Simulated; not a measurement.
# V_C in SiC (F-43m), charge 0, part 2 of 2

How does the lattice of SiC (F-43m) respond to V_C at charge 0, and which states lie at the filling edge? The model is a cell of 54 host atoms with 1 C taken out.

Plane-wave PAW DFT, r2SCAN; relaxation and single points of a defect supercell.

So far: The structure; Geometry, r2SCAN.

## (3) Single point

Level of this step: plane-wave PAW DFT, r2SCAN; single point of a neutral defect supercell on the structure relaxed with r2SCAN; PAW set soft_1.

This run also reports how far each state near the gap is spread.

q0.point/input.yaml reads:

```yaml
crystal:
  checkpoint: "../q0.relax.run"
  host: checkpoint
basis:
  ecutwfc: 500
  xc_grid: 2
hamiltonian:
  xc: r2scan
  pseudopotentials: { kind: paw, paw: { folder: soft_1 } }
kpoints:
  mp_grid: { grid: [2, 2, 2], shift: [0.5, 0.5, 0.5] }
scf:
  occupations: { method: fixed }
  max_iter: 60
output:
  forces: true
  eigenvalues: true
  charged_corrections:
    epsilon: 7.06
    static_epsilon: 10.43
    defect_position: [0.416667, 0.416667, 0.416667]
  eigenstates: { localisation: true }
  populations: true
  band_densities: [{ bands: [v1, v1] }, { bands: [c1, c1] }]
  write_density: true
  write_potential: true
  volumetric_format: npy
  elf: true
checkpoint:
  read: "../q0.relax.run"
  write: "../q0.point.run"
  compress: false
  write_wavefunctions: false
  write_every: 100000
```

The run is started by

```sh
$ dft run input.yaml --threads 4 --pin off --max-ram 7536MiB --backend cpu --events-out ev --progress --plain --runs-dir out
```

Numbers of over 12 decimals in the logs are rounded to 6 here.

What it wrote:

```text
[...]
crystal.checkpoint: the structure is that of <dir>, a `relax` run, at its step 14: its result, under r2scan at a charge of 0 e; 53 atoms read, 0 with a starting moment; crystal.structure_sha256 for this input is
[...]
Crystal: 53 atoms, lattice volume = 509.401 Å³
Basis set: ecut = 500 eV, 12939 PW (Γ), exchange–correlation on 144×144×144 points (8 copies of the dense FFT grid, shifted against one another)
Bands: 159, of which v1, the nominal top of the filled ones, is band 106 counted from 1 (105 counted from 0)
Symmetry: 1 space group operations
[...]
k-points: 4 of 8 (time reversal used)
[...]
SCF iter   1: F=—  HF=-23806.101022 eV  |F-HF|=—  |Δ(HF+E_count)|=         —  Δρ=6.71e-7  dr2=2.00e-9  dr2_τ=1.24e-10  ethr=2.98e-12  ⟨swp⟩=3.0  Hψ=1489  notcnv=0
[...]
SCF iter   2: F=-23806.101022 eV  HF=-23806.101022 eV  |F-HF|=5.17e-10  |Δ(HF+E_count)|=  7.93e-10  Δρ=4.11e-7  dr2=6.76e-10  dr2_τ=1.37e-11  ethr=1.00e-12  ⟨swp⟩=7.0  Hψ=2931  notcnv=0
SCF 1 converged in 2 iterations: F = -23806.101022 eV  dr2 = 6.76e-10
[...]
SCF converged after 2 iterations
Free energy (F): -23806.101022 eV
[...]
Internal energy: -23806.101022 eV  (E = F + TS)
E sigma→0 (E₀):  -23806.101022 eV
Fermi energy:    11.970251 eV
[...]
--- Forces (eV/Å), atoms counted from 1 ---
  atom   1  Si     0.00061011     0.00168003    -0.00246808
  atom   2  C     -0.00218010    -0.00195064     0.00119362
  [... 13 atoms left out ...]
  atom  16  C     -0.00745096     0.00275467    -0.00265253
  [... 9 atoms left out ...]
  atom  26  C      0.00608109     0.00468676     0.00915445
  atom  27  Si    -0.00604395    -0.00548401    -0.00451690
  atom  28  Si     0.01168973     0.00854900    -0.00040833
  atom  29  C     -0.00336642    -0.00483159     0.00652790
  [... 2 atoms left out ...]
  atom  32  Si     0.00730771    -0.00303817    -0.00445576
  atom  33  C     -0.00323116    -0.00243598     0.00530624
  [... 5 atoms left out ...]
  atom  39  C      0.00213986    -0.00556997    -0.00161692
  [... 4 atoms left out ...]
  atom  44  Si    -0.00604108     0.00659663    -0.00378869
  atom  45  C     -0.00181640    -0.00352070     0.00668816
  [... 8 atoms left out ...]
  max |Σ_I F_I| component: 2.22e-3 eV/Å
--- Band table (eV) ---
[...]
[... further k-points left out ...]
--- Löwdin populations: 53 sites ---
  site symbol       q [e]
     0     Si      2.8879
     1      C      5.0262
  [... 13 atoms left out ...]
    15      C      4.9747
  [... 9 atoms left out ...]
    25      C      4.9733
    26     Si      3.2170
    27     Si      3.2211
    28      C      4.9740
  [... 2 atoms left out ...]
    31     Si      3.2248
    32      C      5.0134
  [... 5 atoms left out ...]
    38      C      4.9746
  [... 4 atoms left out ...]
    43     Si      3.2248
    44      C      5.0134
  [... 8 atoms left out ...]
  spilling = 0.010728 (of n_electrons = 212.000000)
--- Band densities, each state counted as filled ---
  window                                       electrons  max residual (eV)  cut levels
  bands: [v1, v1]                               2.000000             2.6e-9           0
  bands: [c1, c1]                               2.000000             1.4e-4           0
```

Wall time 9.1 s (4 threads of Intel Xeon 6975P-C (Granite Rapids), shared host); peak memory 2.2 GiB; 34 s of CPU time.

From eigenstates.tsv, first k-point; energies on the run's zero. The participation number counts the atoms that a state is spread over, of 53; bands count from 0.

```tsv
spin	band	energy (eV)	occupation	participation	largest share on	share
both	100	9.610	2.00	35.9	C6	0.05
both	101	9.701	2.00	34.9	C53	0.05
both	102	9.771	2.00	34.4	C29	0.05
both	103	10.186	2.00	33.1	C18	0.05
both	104	10.196	2.00	34.7	C6	0.05
both	105	11.970	2.00	12.5	Si27	0.16
both	106	13.050	0.00	24.7	Si28	0.12
both	107	13.235	0.00	29.9	Si28	0.10
both	108	13.388	0.00	48.8	Si32	0.03
both	109	13.612	0.00	43.4	Si27	0.07
both	110	13.655	0.00	13.7	Si32	0.16
```

Under r2SCAN at the first k-point of a 2×2×2 shifted mesh, the highest filled state is spread over 13 of 53 atoms, and the lowest empty one, 1.08 eV above it, is spread over 25 of 53 atoms.

Löwdin populations of the atoms near the centre, and their excess over far atoms of the same element, which can also hold differences between inequivalent host sites (the log counts sites from 0):

```tsv
atom	distance from the centre (Å)	electrons	excess
Si28	1.75	3.221	0.331
Si44	1.75	3.225	0.335
Si32	1.75	3.225	0.335
Si27	1.77	3.217	0.327
C29	2.88	4.974	-0.053
C39	2.88	4.975	-0.052
C16	2.88	4.975	-0.052
C26	2.89	4.973	-0.053
```

Smooth density of the highest filled band in the ac plane at fractional y = 0.417, through the centre, with atoms of C and Si within 0.45 Å of it.

Ten steps, logarithmic in the rise over the least value, from '0' (0.00 Å⁻³) to '9' (0.14 Å⁻³), each cell a mean:
```
2100000111111110001356654
4210000111100000000134555
5420000122100000000012356
6531100122110000011101245
6743210133221000122200024
4566531134343100122210001
1478642124444310022100001
2467642122234320011100012
3333234433112210000000012
3310356664200000000000001
2321467876311101211211111
2442368886323312432432223
5576368886345542565664445
7778547886357874587776556
7768745776358997478676656
6545653566347998546645555
4432342245336898634532333
2210121123214677523432112
1100000122102355334432100
0100000133200122466532100
0111000134321002578632000
0122000134443101467632100
1222100123344310234665310
1111100122123320012576542
```
Columns run along a (9.0 Å), rows up along c (9.0 Å). Atoms in or near the plane, at fractional coordinates: C at (0.08, 0.08), C at (0.08, 0.42), C at (0.08, 0.75), C at (0.41, 0.10), C at (0.41, 0.74), C at (0.75, 0.08), Si at (0.65, 0.33), C at (0.75, 0.42), C at (0.74, 0.75).

Smooth density of the lowest empty band in the ac plane at fractional y = 0.417, through the centre, with atoms of C and Si within 0.45 Å of it.

Ten steps, logarithmic in the rise over the least value, from '0' (0.000 Å⁻³) to '9' (0.059 Å⁻³), each cell a mean:
```
3000014677754233333345555
4201101467765322222112445
5311221246765432111101245
6531233345654431123200135
7753233566754221024420025
6665433467764100013442014
4667532246654311123443223
3456544433554443322233333
2233246776432344432002333
2211246888752124432111222
2321246788865313432222232
4442245677776532443333333
5565246665567653455554445
6677447876347775366676545
6767657998657886457776545
5555547999877887535665544
3332334789987887533443333
1211122467877786543322111
0100123444456665334321100
2210123567633443345421112
3432002478874212367531012
3433100357776411466653112
2332223346655532356665431
1122234566654444344566553
```
Columns run along a (9.0 Å), rows up along c (9.0 Å). Atoms in or near the plane, at fractional coordinates: C at (0.08, 0.08), C at (0.08, 0.42), C at (0.08, 0.75), C at (0.41, 0.10), C at (0.41, 0.74), C at (0.75, 0.08), Si at (0.65, 0.33), C at (0.75, 0.42), C at (0.74, 0.75).

Electrostatic potential energy in the ac plane at fractional y = 0.417, through the centre, with atoms of C and Si within 0.45 Å of it. With pseudopotentials it is smooth inside the atoms' cores, unlike the true potential.

Ten even steps from '_' (-44 eV) to '@' (13 eV), each cell a mean:
```
==##@@@@@@%%**----**%%@@@@@@##==--++%%@@@@@@%%++--
++##%%@@@@@@%%**==**%%@@@@@@%%**++++##@@@@@@@@##++
##%%@@@@@@@@@@%%####%%@@@@@@@@@@%%##%%@@@@@@@@@@%%
####%%@@@@@@@@@@%%##%%@@@@@@@@@@%%####@@@@@@@@@@@@
==::==%%@@@@@@@@##--==##@@@@@@@@##--::++@@@@@@@@@@
++____==%%@@@@@@##..__--%%@@@@@@%%--____**@@@@@@%%
##--__::##%%%%%%%%==____++%%####%%**::__==%%##**##
####**++####****##%%++--**%%**==++####++**%%**====
++##@@@@@@%%++==++##@@%%@@%%##==--++%%@@@@@@##==--
++##@@@@@@@@##++++##@@@@@@@@%%**==++##@@@@@@@@##++
##%%@@@@@@@@@@######%%@@@@@@@@%%####%%@@@@@@@@@@%%
####%%@@@@@@@@@@@@@@@@@@@@@@@@@@%%####%%@@@@@@@@@@
==::--##@@@@@@@@@@@@@@@@@@@@@@@@%%==::==%%@@@@@@@@
++____--%%%%%%%%@@@@@@@@@@@@%%%%%%==____==%%@@@@%%
##--__::##%%****##@@@@@@@@%%++++****::__::##%%####
**##****%%%%++==++%%@@@@@@##==--==**##++++%%##++==
==##@@@@@@@@##++++##%%@@@@%%++----==##@@@@@@%%++--
++##%%@@@@@@@@######@@@@@@@@%%==----**@@@@@@@@##++
##%%@@@@@@@@@@@@%%%%@@@@@@@@@@%%****##@@@@@@@@@@%%
####%%@@@@@@@@@@##++##@@@@@@@@@@%%####%%@@@@@@@@@@
++::--##@@@@@@@@**....++%%@@@@@@%%==::++%%@@@@@@@@
**____--%%@@@@@@##::__..**@@%%@@%%==____++%%@@@@@@
##--__..**%%####%%**::..++%%##**##**::__::##%%####
**##**++##%%++==++%%%%####%%**==++####==++####++==
```
Columns run along a (9.0 Å; values clipped at the 3rd and 97th percentile), rows up along c (9.0 Å). Atoms in or near the plane, at fractional coordinates: C at (0.08, 0.08), C at (0.08, 0.42), C at (0.08, 0.75), C at (0.41, 0.10), C at (0.41, 0.74), C at (0.75, 0.08), Si at (0.65, 0.33), C at (0.75, 0.42), C at (0.74, 0.75).

From the caveats of place-levels on the r2SCAN run of this state at a 2×2×2 shifted mesh, each cut to its opening words:

- charge 0: its alignment with the host at atomic sites is doubtful: the mean over the far sites moves by -0.0712 eV from their farther parts to their nearer, more than [...]

## (4) Outcome

* charge: 0
* total moment: none, the run has no spin polarisation
* energy gained in the first finished relaxation of this state as set up: 2.39 eV, from the randomly displaced start
* largest displacement from the ideal sites: 0.21 Å
* atoms nearest to the centre: Si 1.75, Si 1.75, Si 1.75, Si 1.77, C 2.88, C 2.88, C 2.88, C 2.89 Å
* highest filled state at the first k-point: spread over 13 of 53 atoms
* lowest empty state at the first k-point: 1.08 eV above it, spread over 25 of 53 atoms

What this shows: At charge 0 the cell relaxes by 2.39 eV from its start (a figure that depends in part on that start) in its first finished relaxation; after the last one (r2SCAN) atoms stand up to 0.21 Å from the ideal sites; at the first k-point the highest filled state is spread over 13 of 53 atoms and the lowest empty one lies 1.08 eV above it. place-levels (r2SCAN) holds charge 0 at 0 μB (lowest) and 2 μB (0.17 eV over the lowest), and puts (+1/0) at 1.56 eV and (0/−1) at 2.00 eV (with band filling) (no change of the lowest state) above the valence top, with a gap of 1.64 eV. The energy fell by 2.385 eV from the randomly displaced start; against the sites as typed, Si28 ends farthest off, by 0.21 Å, once the mean shift is taken out. Keep in mind: the images are only 9.0 Å apart; r2SCAN makes the gap too small and tends to spread out bound carriers.

[Logs are printed without paths, hosts, clocks, repeated set-up lines and the standing remarks that a program may print on its own settings, such as how far it seeks lower states.]

[Hosts, paths, dates, database ids (printed as entryN), source tags and the programs' standing remarks are cut or masked in the printed files.]

[A defect's name tells the site on which it was built; relaxed atoms can leave that site.]

[For some hosts the program warned that the k-mesh of the response run may be too coarse for force constants and the static dielectric constant; such warnings are not shown here.]
